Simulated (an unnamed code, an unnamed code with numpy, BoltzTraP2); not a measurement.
# Strain and the band edges of BaO, part 2 of 2

Aim: how do the band edges of BaO move and split under small strains? The cell was relaxed beforehand at this level; its volume lies 8.5 % under that of the starting entry.

unnamed code; DFT LDA, scalar-relativistic, plane waves, PAW.

So far. Step 5 (Strained cell: uniform, -0.5 %): The pressure is 1.31 GPa. Step 5 (Strained cell: uniform, -0.5 %): The run ends at a pressure of 1.31 GPa.

### 8. Strained cell: along z, +0.5 % (continued)

From the run's Fermi level; bands 1 to 16 are filled. Levels at the listed points:

| k1 | k2 | k3 | band 14 (eV) | band 15 (eV) | band 16 (eV) | band 17 (eV) | band 18 (eV) | band 19 (eV) |
| --- | --- | --- | --- | --- | --- | --- | --- | --- |
| 0.5 | 0.5 | 0 | -1.837 | -1.464 | -1.231 | 1.161 | 3.665 | 3.994 |
| 0 | 0.5 | 0 | -1.837 | -1.464 | -1.231 | 1.161 | 3.665 | 3.994 |
| 0.5 | 0 | 0 | -1.837 | -1.464 | -1.231 | 1.161 | 3.665 | 3.994 |
| 0.3333 | 0.3333 | 0.5 | -2.147 | -1.209 | -1.209 | 3.596 | 3.596 | 4.266 |

At this level the gap is 2.42 eV on the k-mesh of the self-consistent run, which can miss the band edges.

### 9. Strained cell: along z, -0.5 %

The same strain reversed: the difference of the two runs gives the linear term.

The cell differs from the one that the last finished run ended in (c 6.504 → 6.440 Å).

input.yaml

```yaml
crystal:
  lattice:
    - [3.7032111223, 2.799e-07, 0.0]
    - [-1.8516058035, 3.2070747675, 0.0]
    - [0.0, 0.0, 6.4397312991]
  atoms:
    - { symbol: Ba, position: [0.3333333333, 0.6666666667, 0.25] }
    - { symbol: Ba, position: [0.6666666667, 0.3333333333, 0.75] }
    - { symbol: O, position: [0.0, 0.0, 0.5] }
    - { symbol: O, position: [0.0, 0.0, 0.0] }
kpoints:
  mp_grid: { grid: [9, 9, 4] }
hamiltonian:
  xc: lda
scf:
  occupations: { method: gaussian, width: 0.01 }
  n_extra_bands: 8
output:
  forces: true
  stress: true
  eigenvalues: true
  eigenstates:
    kpoints:
      - [0.5, 0.5, 0.0]
      - [0.0, 0.5, 0.0]
      - [0.5, 0.0, 0.0]
      - [0.333333333, 0.333333333, 0.5]
  write_potential: true
  volumetric_format: npy
```

Started as:

```console
dft run input.yaml --threads 2 --pin off --max-ram 5120MiB --backend cpu --events-out ev --progress --plain --runs-dir out
```

Numbers of over 12 decimals in the logs are rounded to 6 here.

The log of the run:

```text
[...]
Crystal: 4 atoms, lattice volume = 76.481 Å³
Basis set: ecut = 420 eV, 1485 PW (Γ)
Bands: 24, of which v1, the nominal top of the filled ones, is band 16 counted from 1 (15 counted from 0)
Symmetry: 24 space group operations
[...]
k-points: 36 of 324
[...]
k-point 0: bands = [... 12 lower, 8.3932, 8.4260, 8.4260, 9.4824, 12.9426, 13.3098, 13.7174, 14.8979, ... 4 higher]
  k-point 1: bands = [... 12 lower, 8.3791, 8.4026, 8.4026, 9.0115, 13.3930, 13.4286, 14.0443, 15.1707, ... 4 higher]
  k-point 2: bands = [... 12 lower, 8.3722, 8.3722, 8.3722, 8.3722, 13.6337, 13.6337, 15.4276, 15.4276, ... 4 higher]
  k-point 35: bands = [... 12 lower, 8.5995, 8.5995, 9.5565, 9.5565, 14.3566, 14.3566, 14.9888, 14.9888, ... 4 higher]
[key lines of the parts left out:]
SCF converged after 7 iterations
Free energy (F): -12675.238593 eV
Fermi energy:    10.760478 eV
P = ⅓ Tr σ = 0.4592 GPa (4.592 kbar)
```

Run time: 2.2 s. Hardware: 2 threads of Arm Neoverse V2, shared host; peak memory 0.34 GiB.

From the run's Fermi level; bands 1 to 16 are filled. Levels at the listed points:

| k1 | k2 | k3 | band 14 (eV) | band 15 (eV) | band 16 (eV) | band 17 (eV) | band 18 (eV) | band 19 (eV) |
| --- | --- | --- | --- | --- | --- | --- | --- | --- |
| 0.5 | 0.5 | 0 | -1.837 | -1.479 | -1.223 | 1.156 | 3.688 | 4.029 |
| 0 | 0.5 | 0 | -1.837 | -1.479 | -1.223 | 1.156 | 3.688 | 4.029 |
| 0.5 | 0 | 0 | -1.837 | -1.479 | -1.223 | 1.156 | 3.688 | 4.029 |
| 0.3333 | 0.3333 | 0.5 | -2.161 | -1.204 | -1.204 | 3.596 | 3.596 | 4.228 |

The run ends at a pressure of 0.46 GPa.

### 10. Deformation potentials

Levels of different cells share no zero. Differences between bands need none; single edges are taken against the potential at the nuclei.

This step: DFT LDA, scalar-relativistic, plane waves, PAW (unnamed code with numpy post-processing).

Numbers from this step:

```yaml
modulus_for_uniform_scaling_voigt: 84.6 GPa
conduction_volume_potential: 1.896 eV, from the electrostatic potential at the nuclei
valence_volume_potential: 0.639 eV, from the electrostatic potential at the nuclei
longitudinal_constants: 123.7, 123.7, 182 GPa, along x, y and z of the run's Cartesian frame, ions relaxed
effective_acoustic_potentials: 1.82, 0.61 eV, electrons and holes, as the scattering model takes them: the volume part, with a shear part where a uniaxial potential or b and d were obtained; below cubic symmetry the r.m.s. over the strain directions that were run, each counted once
bulk_modulus: 84.1 GPa
volume_deformation_potential_of_the_gap: 1.258 eV, dE_gap/dlnV
pressure_coefficient_of_the_gap: -15.2 meV/GPa
```

Central differences at +-0.005; hydro per unit volume strain; mean over a degenerate set; potential at the nuclei: smooth potential under a Gaussian of 0.2 Å, mean over atoms; neither reference gives absolute potentials. Deformation, by row:

| strain | band | point | kx (Å⁻¹) | ky (Å⁻¹) | kz (Å⁻¹) | dE/d(strain), from the electrostatic potential at the nuclei (eV) | the same from the deepest semicore band (eV) | lowest branch less the mean (eV) | highest branch less the mean (eV) |
| --- | --- | --- | --- | --- | --- | --- | --- | --- | --- |
| hydro | conduction | M | -0.848 | 0.49 | 0 | 1.896 | - | - | - |
| hydro | valence | H | -1.131 | 0 | -0.485 | 0.639 | - | 0 | 0 |
| xx | conduction | M | -0.848 | 0.49 | 0 | 1.924 | - | - | - |
| xx | conduction | M | 0 | -0.98 | 0 | 2.762 | - | - | - |
| xx | valence | H | -1.131 | 0 | -0.485 | 0.831 | - | 0 | 0 |
| zz | conduction | M | -0.848 | 0.49 | 0 | 1.279 | - | - | - |
| zz | valence | H | -1.131 | 0 | -0.485 | 0.249 | - | 0 | 0 |

One per cent more volume, by uniform scaling, moves the gap of 2.37 eV by +13 meV.

### 11. Results

```
modulus for uniform scaling (Voigt)     : 84.6 GPa
conduction volume potential             : 1.896 eV, from the electrostatic potential at the nuclei
valence volume potential                : 0.639 eV, from the electrostatic potential at the nuclei
longitudinal constants                  : 123.7, 123.7, 182 GPa, along x, y and z of the run's Cartesian frame, ions relaxed
effective acoustic potentials           : 1.82, 0.61 eV, electrons and holes, as the scattering model takes them: the volume part, with a shear part where a uniaxial potential or b and d were obtained; below cubic symmetry the r.m.s. over the strain directions that were run, each counted once
bulk modulus                            : 84.1 GPa
volume deformation potential of the gap : 1.258 eV, dE_gap/dlnV
pressure coefficient of the gap         : -15.2 meV/GPa
```

The gap changes by 1.26 eV per unit of uniform volume strain, and by -15 meV per GPa of hydrostatic pressure. Uniform shrinking of the cell narrows the gap. Differences between bands need no reference. Shifts of a single edge depend on the reference, and the one used here is not absolute. Spin–orbit coupling is left out, which can shift and split bands of the heavier elements.

[Launcher and loader lines and one remark on files are left out of these logs.]

[Logs are printed without paths, hosts, clocks, repeated set-up lines and the standing remarks that a program may print on its own settings, such as how far it seeks lower states.]

[Hosts, paths, dates, database ids (printed as entryN), source tags and the programs' standing remarks are cut or masked in the printed files.]
